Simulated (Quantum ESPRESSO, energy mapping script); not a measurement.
**CrTe4Au: energy mapping under PBE+U (3.15 eV), QE, GBRV**

Aim: the exchange couplings of CrTe4Au from the energies of a few collinear orders, and the ordering temperature that they give.

Main program and level: Quantum ESPRESSO 7.5; PBE with U = 3.15 eV on Cr d, ortho-atomic projectors; plane waves, U on orthogonalised atomic orbitals unless named otherwise, collinear spin, no spin–orbit coupling.

### Step 1. The starting structure

The structure is monoclinic, space group P2/m (No. 10). Conventional cell: a = 5.608 Å, b = 4.042 Å, c = 7.573 Å, α = 90.00°, β = 91.10°, γ = 90.00°. Nearest to Cr lie 6 Te at 2.75 to 2.77 Å. Nearest to Te lie 2 Au at 2.69 Å and 1 Cr at 2.75 Å. Nearest to Te lie 2 Cr at 2.77 Å and 1 Te at 2.85 Å and 1 Au at 3.32 Å. Au has 6 Te at 2.69 to 3.32 Å nearest. Farther neighbours and most contacts between anions are not listed.

The cell comes from a database of computed structures, and need not be the one that the compound takes in experiment.

The U corrects the self-interaction that lets semilocal functionals spread d and f electrons too far. Its value here is typed, not computed. These runs use Quantum ESPRESSO.

### Step 2. Which atoms carry moments

One run in the crystal's own cell, under PBE with U = 2.8 eV on Cr d, ortho-atomic projectors, Quantum ESPRESSO with GBRV potentials, shows which elements keep a moment. Transition or f elements with 0.3 μB or more enter the spin model; moments induced on other atoms do not.

Contents of pw.in:

```
&control
  calculation = 'scf'
  prefix = 'pw'
  outdir = './tmp/'
  pseudo_dir = './pseudo/'
  verbosity = 'low'
/
&system
  ibrav = 0
  nat = 6
  ntyp = 3
  ecutwfc = 45
  ecutrho = 360
  nbnd = 36
  occupations = 'smearing'
  smearing = 'fd'
  degauss = 0.00367493
  nspin = 2
  starting_magnetization(1) = 0.2143
/
&electrons
  conv_thr = 1.5e-08
  electron_maxstep = 120
  mixing_beta = 0.3
  mixing_mode = 'plain'
/
ATOMIC_SPECIES
  Cr 51.9961 Cr.upf
  Te 127.6000 Te.upf
  Au 196.9666 Au.upf
CELL_PARAMETERS angstrom
  5.60789917 0.00000000 0.00000000
  0.00000000 4.04164281 0.00000000
  -0.14487785 0.00000000 7.57168336
ATOMIC_POSITIONS crystal
  Cr 0.00000000 0.50000000 0.50000000
  Te 0.78514469 0.50000000 0.16999537
  Te 0.70268527 0.00000000 0.61605974
  Te 0.21485531 0.50000000 0.83000463
  Te 0.29731473 0.00000000 0.38394026
  Au 0.00000000 0.00000000 0.00000000
K_POINTS automatic
  5 6 3 0 0 0
HUBBARD {ortho-atomic}
U Cr-3d 2.8
```

Command:

```
$ OMP_NUM_THREADS=1 mpirun -n 8 pw.x -nk 8 -in pw.in > pw.out
```

Log:

```text
Program PWSCF v.7.5 starts
[...]
unit-cell volume          =    1158.1030 (a.u.)^3
     number of atoms/cell      =            6
[...]
number of electrons       =        49.00
     number of Kohn-Sham states=           36
     kinetic-energy cutoff     =      45.0000  Ry
     charge density cutoff     =     360.0000  Ry
     scf convergence threshold =      1.5E-08
[...]
Exchange-correlation= SLA  PW   PBE  PBE
[...]
Hubbard projectors: ortho-atomic
     Hubbard parameters of DFT+U (Dudarev formulation) in eV:
[...]
atomic species   magnetization
[...]
4 Sym. Ops., with inversion, found
[...]
number of k points=    32  Fermi-Dirac smearing, width (Ry)=  0.0037
[...]
Number of occupied Hubbard levels =    3.4000
     Atomic wfc used for Hubbard projectors are orthogonalized
[...]
iteration #  1     ecut=    45.00 Ry     beta= 0.30
[...]
Number of occupied Hubbard levels =    8.4194
[...]
total energy              =    -384.70076339 Ry
     estimated scf accuracy    <      26.55338107 Ry
     total magnetization       =     1.55 Bohr mag/cell
     absolute magnetization    =     2.06 Bohr mag/cell
     iteration #  2     ecut=    45.00 Ry     beta= 0.30
[...]
total energy              =    -395.00216677 Ry
     estimated scf accuracy    <      48.55078251 Ry
     total magnetization       =     0.11 Bohr mag/cell
     absolute magnetization    =     0.16 Bohr mag/cell
     iteration #  3     ecut=    45.00 Ry     beta= 0.30
[...]
total energy              =    -396.48055665 Ry
     estimated scf accuracy    <      13.68492298 Ry
     total magnetization       =     0.09 Bohr mag/cell
     absolute magnetization    =     0.30 Bohr mag/cell
[...]
total energy              =    -396.42519771 Ry
[...]
iteration # 23     ecut=    45.00 Ry     beta= 0.30
[...]
total energy              =    -396.42519785 Ry
     estimated scf accuracy    <       0.00000005 Ry
     total magnetization       =     3.04 Bohr mag/cell
     absolute magnetization    =     4.49 Bohr mag/cell
     iteration # 24     ecut=    45.00 Ry     beta= 0.30
[...]
Magnetic moment per site  (integrated on atomic sphere of radius R)
     atom   1 (R=0.203)  charge= 12.5138  magn=  3.4120
[...]
1.3779   1.4267   1.7950   2.7597   2.9777   3.0063   3.2865   4.1345
     4.3860   4.4838   4.7518   4.7837   4.9165   5.1116   5.2240   6.1496
[...]
11.5162  12.7575  13.1728  13.7581
          k = 0.0000 0.0000 0.2469 (  5884 PWs)   bands (ev):
[...]
12.0343  12.9302  13.3136  13.9158
          k = 0.0000 0.2313 0.0000 (  5912 PWs)   bands (ev):
[...]
12.1345  12.8465  13.1270  13.9578
[...]
k = 0.0000-0.6938 0.0000 (  5924 PWs)   bands (ev):
[...]
k = 0.0000-0.6938 0.2469 (  5932 PWs)   bands (ev):
[...]
k = 0.2000 0.0000-0.2431 (  5899 PWs)   bands (ev):
[...]
[... cut ...]
[...]
k = 0.4000-0.6938-0.2392 (  5902 PWs)   bands (ev):
[...]
------ SPIN DOWN ----------
[...]
k = 0.0000-0.6938 0.0000 (  5924 PWs)   bands (ev):
[...]
k = 0.2000 0.0000-0.2431 (  5899 PWs)   bands (ev):
[...]
k = 0.2000 0.2313-0.2431 (  5891 PWs)   bands (ev):
[...]
k = 0.2000 0.4625-0.2431 (  5903 PWs)   bands (ev):
[...]
k = 0.2000-0.6938-0.2431 (  5912 PWs)   bands (ev):
[...]
k = 0.4000 0.0000-0.2392 (  5891 PWs)   bands (ev):
[...]
k = 0.4000 0.2313-0.2392 (  5896 PWs)   bands (ev):
[...]
k = 0.4000 0.4625 0.0077 (  5900 PWs)   bands (ev):
[...]
k = 0.4000 0.4625 0.2545 (  5914 PWs)   bands (ev):
[...]
k = 0.4000 0.4625-0.2392 (  5900 PWs)   bands (ev):
[...]
k = 0.4000-0.6938 0.0077 (  5906 PWs)   bands (ev):
[...]
k = 0.4000-0.6938 0.2545 (  5908 PWs)   bands (ev):
[...]
12.3166  13.0686  13.6290  14.2148
          k = 0.4000-0.6938-0.2392 (  5902 PWs)   bands (ev):
[...]
3.8024   4.5259   4.6632   5.3455   5.9552   6.2684   6.4360   8.0351
     8.1323   9.3664  10.4727  10.6749  11.1086  11.2818  11.3119  11.8330
    12.0396  12.8558  13.8609  14.2349
     the Fermi energy is     7.3983 ev
!    total energy              =    -396.42519788 Ry
     estimated scf accuracy    <       0.00000001 Ry
     smearing contrib. (-TS)   =      -0.00062602 Ry
     internal energy E=F+TS    =    -396.42457186 Ry
     The total energy is F=E-TS. E is the sum of the following terms:
     one-electron contribution =    -164.73952467 Ry
     hartree contribution      =     107.15008149 Ry
     xc contribution           =    -142.57338151 Ry
     ewald contribution        =    -196.35841822 Ry
     Hubbard energy            =       0.09667105 Ry
     total magnetization       =     3.04 Bohr mag/cell
     absolute magnetization    =     4.49 Bohr mag/cell
     convergence has been achieved in  24 iterations
=------------------------------------------------------------------------------=
   JOB DONE.
=------------------------------------------------------------------------------=
```

The job ended after 91 s (8 MPI ranks of Arm Neoverse V1, shared host; peak memory 2.2 GiB; 12 min of CPU time).

Spin moment in the sphere by atom:

| atom | spin moment in the sphere (μB) |
| --- | --- |
| Cr1 | 3.41 |
| Te2 | -0.07 |
| Te3 | -0.13 |
| Te4 | -0.07 |
| Te5 | -0.13 |
| Au6 | 0.00 |

The run ends ferromagnetic; Cr carries the moments.

### Step 3. Run 1 (parallel; cell A, 12 atoms)

Each cell gets its own parallel run on the same mesh, so that most of the mesh error cancels in the differences.

The potential files are GBRV's for PBE; pw.x takes the functional from them.

Contents of pw.in:

```
&control
  calculation = 'scf'
  prefix = 'pw'
  outdir = './tmp/'
  pseudo_dir = './pseudo/'
  verbosity = 'low'
/
&system
  ibrav = 0
  nat = 12
  ntyp = 3
  ecutwfc = 45
  ecutrho = 360
  nbnd = 67
  occupations = 'smearing'
  smearing = 'fd'
  degauss = 0.00367493
  nspin = 2
  starting_magnetization(1) = 0.2143
/
&electrons
  conv_thr = 3.0e-08
  electron_maxstep = 120
  mixing_beta = 0.3
  mixing_mode = 'plain'
/
ATOMIC_SPECIES
  Cr 51.9961 Cr.upf
  Te 127.6000 Te.upf
  Au 196.9666 Au.upf
CELL_PARAMETERS angstrom
  -5.60789917 4.04164281 0.00000000
  5.60789917 4.04164281 0.00000000
  0.14487785 -4.04164281 -7.57168336
ATOMIC_POSITIONS crystal
  Cr 0.00000000 0.00000000 0.50000000
  Cr 0.50000000 0.50000000 0.50000000
  Te 0.77242997 0.55757466 0.83000463
  Te 0.27242997 0.05757466 0.83000463
  Te 0.34062750 0.04331277 0.38394026
  Te 0.84062750 0.54331277 0.38394026
  Te 0.72757003 0.94242534 0.16999537
  Te 0.22757003 0.44242534 0.16999537
  Te 0.65937250 0.95668723 0.61605974
  Te 0.15937250 0.45668724 0.61605974
  Au 0.00000000 0.00000000 0.00000000
  Au 0.50000000 0.50000000 0.00000000
K_POINTS automatic
  6 6 6 0 0 0
HUBBARD {ortho-atomic}
U Cr-3d 3.15
```

Log:

```text
[banner, memory and clock lines left out]
Program PWSCF v.7.5 starts
[...]
unit-cell volume          =    2316.2059 (a.u.)^3
     number of atoms/cell      =           12
[...]
number of electrons       =        98.00
     number of Kohn-Sham states=           67
     kinetic-energy cutoff     =      45.0000  Ry
     charge density cutoff     =     360.0000  Ry
     scf convergence threshold =      3.0E-08
[...]
Exchange-correlation= SLA  PW   PBE  PBE
[...]
Hubbard projectors: ortho-atomic
     Hubbard parameters of DFT+U (Dudarev formulation) in eV:
[...]
atomic species   magnetization
[...]
4 Sym. Ops., with inversion, found
[...]
number of k points=    68  Fermi-Dirac smearing, width (Ry)=  0.0037
[...]
Number of occupied Hubbard levels =    6.8000
     Atomic wfc used for Hubbard projectors are orthogonalized
[...]
iteration #  1     ecut=    45.00 Ry     beta= 0.30
[...]
Number of occupied Hubbard levels =   16.6203
[...]
total energy              =    -770.34092443 Ry
     estimated scf accuracy    <      51.05085963 Ry
     total magnetization       =     3.31 Bohr mag/cell
     absolute magnetization    =     4.26 Bohr mag/cell
     iteration #  2     ecut=    45.00 Ry     beta= 0.30
[...]
total energy              =    -789.89082236 Ry
     estimated scf accuracy    <      93.85436660 Ry
     total magnetization       =     0.23 Bohr mag/cell
     absolute magnetization    =     0.33 Bohr mag/cell
     iteration #  3     ecut=    45.00 Ry     beta= 0.30
[...]
total energy              =    -792.73678614 Ry
     estimated scf accuracy    <      26.95500774 Ry
     total magnetization       =     0.27 Bohr mag/cell
     absolute magnetization    =     0.65 Bohr mag/cell
     iteration #  4     ecut=    45.00 Ry     beta= 0.30
[...]
total energy              =    -790.92380681 Ry
     estimated scf accuracy    <      16.69874247 Ry
     total magnetization       =     1.23 Bohr mag/cell
     absolute magnetization    =     2.27 Bohr mag/cell
     iteration #  5     ecut=    45.00 Ry     beta= 0.30
[...]
total energy              =    -792.17378666 Ry
     estimated scf accuracy    <       2.50721644 Ry
     total magnetization       =     4.53 Bohr mag/cell
     absolute magnetization    =     7.65 Bohr mag/cell
     iteration #  6     ecut=    45.00 Ry     beta= 0.30
[...]
total energy              =    -793.00642091 Ry
     estimated scf accuracy    <       4.06567845 Ry
     total magnetization       =     3.87 Bohr mag/cell
     absolute magnetization    =     5.39 Bohr mag/cell
     iteration #  7     ecut=    45.00 Ry     beta= 0.30
[...]
total energy              =    -792.05058876 Ry
     estimated scf accuracy    <       9.08258088 Ry
     total magnetization       =     2.34 Bohr mag/cell
     absolute magnetization    =     3.92 Bohr mag/cell
     iteration #  8     ecut=    45.00 Ry     beta= 0.30
[...]
total energy              =    -792.67956472 Ry
     estimated scf accuracy    <       0.30958795 Ry
     total magnetization       =     5.98 Bohr mag/cell
     absolute magnetization    =     7.98 Bohr mag/cell
     iteration #  9     ecut=    45.00 Ry     beta= 0.30
[...]
total energy              =    -792.78444395 Ry
     estimated scf accuracy    <       0.73719110 Ry
     total magnetization       =     6.21 Bohr mag/cell
     absolute magnetization    =     8.51 Bohr mag/cell
     iteration # 10     ecut=    45.00 Ry     beta= 0.30
[...]
total energy              =    -792.70331877 Ry
     estimated scf accuracy    <       0.68463473 Ry
     total magnetization       =     6.22 Bohr mag/cell
     absolute magnetization    =     8.56 Bohr mag/cell
[...]
total energy              =    -792.82619640 Ry
[...]
iteration # 20     ecut=    45.00 Ry     beta= 0.30
[...]
total energy              =    -792.82620096 Ry
     estimated scf accuracy    <       0.00000363 Ry
     total magnetization       =     6.09 Bohr mag/cell
     absolute magnetization    =     9.13 Bohr mag/cell
     iteration # 21     ecut=    45.00 Ry     beta= 0.30
[...]
total energy              =    -792.82620202 Ry
     estimated scf accuracy    <       0.00000058 Ry
     total magnetization       =     6.09 Bohr mag/cell
     absolute magnetization    =     9.12 Bohr mag/cell
     iteration # 22     ecut=    45.00 Ry     beta= 0.30
[...]
total energy              =    -792.82620232 Ry
     estimated scf accuracy    <       0.00000016 Ry
     total magnetization       =     6.09 Bohr mag/cell
     absolute magnetization    =     9.12 Bohr mag/cell
     iteration # 23     ecut=    45.00 Ry     beta= 0.30
[...]
total energy              =    -792.82620241 Ry
     estimated scf accuracy    <       0.00000006 Ry
     total magnetization       =     6.09 Bohr mag/cell
     absolute magnetization    =     9.12 Bohr mag/cell
     iteration # 24     ecut=    45.00 Ry     beta= 0.30
[...]
Magnetic moment per site  (integrated on atomic sphere of radius R)
     atom   1 (R=0.164)  charge= 12.5146  magn=  3.4529
     atom   2 (R=0.164)  charge= 12.5146  magn=  3.4529
     atom   3 (R=0.161)  charge=  3.0933  magn= -0.0697
     atom   4 (R=0.161)  charge=  3.0933  magn= -0.0697
     atom   5 (R=0.161)  charge=  3.0968  magn= -0.1359
     atom   6 (R=0.161)  charge=  3.0968  magn= -0.1359
     atom   7 (R=0.161)  charge=  3.0933  magn= -0.0697
     atom   8 (R=0.161)  charge=  3.0933  magn= -0.0697
     atom   9 (R=0.161)  charge=  3.0968  magn= -0.1359
     atom  10 (R=0.161)  charge=  3.0968  magn= -0.1359
     atom  11 (R=0.161)  charge=  8.8615  magn=  0.0027
     atom  12 (R=0.161)  charge=  8.8615  magn=  0.0027
     End of self-consistent calculation
     =================== HUBBARD OCCUPATIONS ===================
     ------------------------ ATOM    1 ------------------------
     Tr[ns(  1)] (up, down, total) =   4.13298  0.39088  4.52386
     Atomic magnetic moment for atom   1 =   3.74210
     SPIN  1
     eigenvalues:
       0.613  0.631  0.957  0.960  0.972
     eigenvectors (columns):
      -0.763  0.000  0.000  0.496  0.415
       0.637 -0.000  0.000  0.467  0.613
       0.000  0.370  0.929 -0.000 -0.000
      -0.110  0.000 -0.000 -0.732  0.672
       0.000  0.929 -0.370  0.000  0.000
     occupation matrix ns (before diag.):
       0.760  0.172  0.000 -0.026  0.000
       0.172  0.823 -0.000  0.029 -0.000
       0.000 -0.000  0.913  0.000 -0.112
      -0.026  0.029  0.000  0.961  0.000
[...]
SPIN  2
     eigenvalues:
[...]
eigenvectors (columns):
[...]
occupation matrix ns (before diag.):
[...]
------------------------ ATOM    2 ------------------------
     Tr[ns(  2)] (up, down, total) =   4.13298  0.39088  4.52386
     Atomic magnetic moment for atom   2 =   3.74210
     SPIN  1
     eigenvalues:
[...]
eigenvectors (columns):
[...]
occupation matrix ns (before diag.):
[...]
SPIN  2
     eigenvalues:
[...]
eigenvectors (columns):
[...]
occupation matrix ns (before diag.):
       0.108 -0.067 -0.000  0.016  0.000
      -0.067  0.077 -0.000 -0.007 -0.000
      -0.000 -0.000  0.040  0.000  0.049
       0.016 -0.007  0.000  0.026  0.000
       0.000 -0.000  0.049  0.000  0.140
     Number of occupied Hubbard levels =    9.0477
     Number of k-points >= 100: set verbosity='high' to print the bands.
     the Fermi energy is     7.3847 ev
!    total energy              =    -792.82620246 Ry
     estimated scf accuracy    <       0.00000002 Ry
     smearing contrib. (-TS)   =      -0.00140582 Ry
     internal energy E=F+TS    =    -792.82479665 Ry
     The total energy is F=E-TS. E is the sum of the following terms:
     one-electron contribution =    -329.49347389 Ry
     hartree contribution      =     214.33964882 Ry
     xc contribution           =    -285.16571752 Ry
     ewald contribution        =    -392.71683690 Ry
     Hubbard energy            =       0.21158285 Ry
     total magnetization       =     6.09 Bohr mag/cell
     absolute magnetization    =     9.12 Bohr mag/cell
     convergence has been achieved in  24 iterations
```

The job ended after 14 min (8 MPI ranks; peak memory 5.3 GiB).

Spin moment in the sphere by atom:

| atom | spin moment in the sphere (μB) |
| --- | --- |
| Cr1 | 3.45 |
| Cr2 | 3.45 |
| Te3 | -0.07 |
| Te4 | -0.07 |
| Te5 | -0.14 |
| Te6 | -0.14 |
| Te7 | -0.07 |
| Te8 | -0.07 |
| Te9 | -0.14 |
| Te10 | -0.14 |
| Au11 | 0.00 |
| Au12 | 0.00 |

The run ends ferromagnetic.

(Continued in part 2 of 2.)

[Logs and program files are shortened in this print: banners, set-up blocks, solver, clock and traceback lines can be left out without a mark of their own.]

[Logs are printed without paths, hosts, clocks, repeated set-up lines and the standing remarks that a program may print on its own settings, such as how far it seeks lower states.]

[Hosts, paths, dates, database ids (printed as entryN), source tags and the programs' standing remarks are cut or masked in the printed files.]

[Where a cell is said to come from a database of computed structures, the database is the Materials Project.]
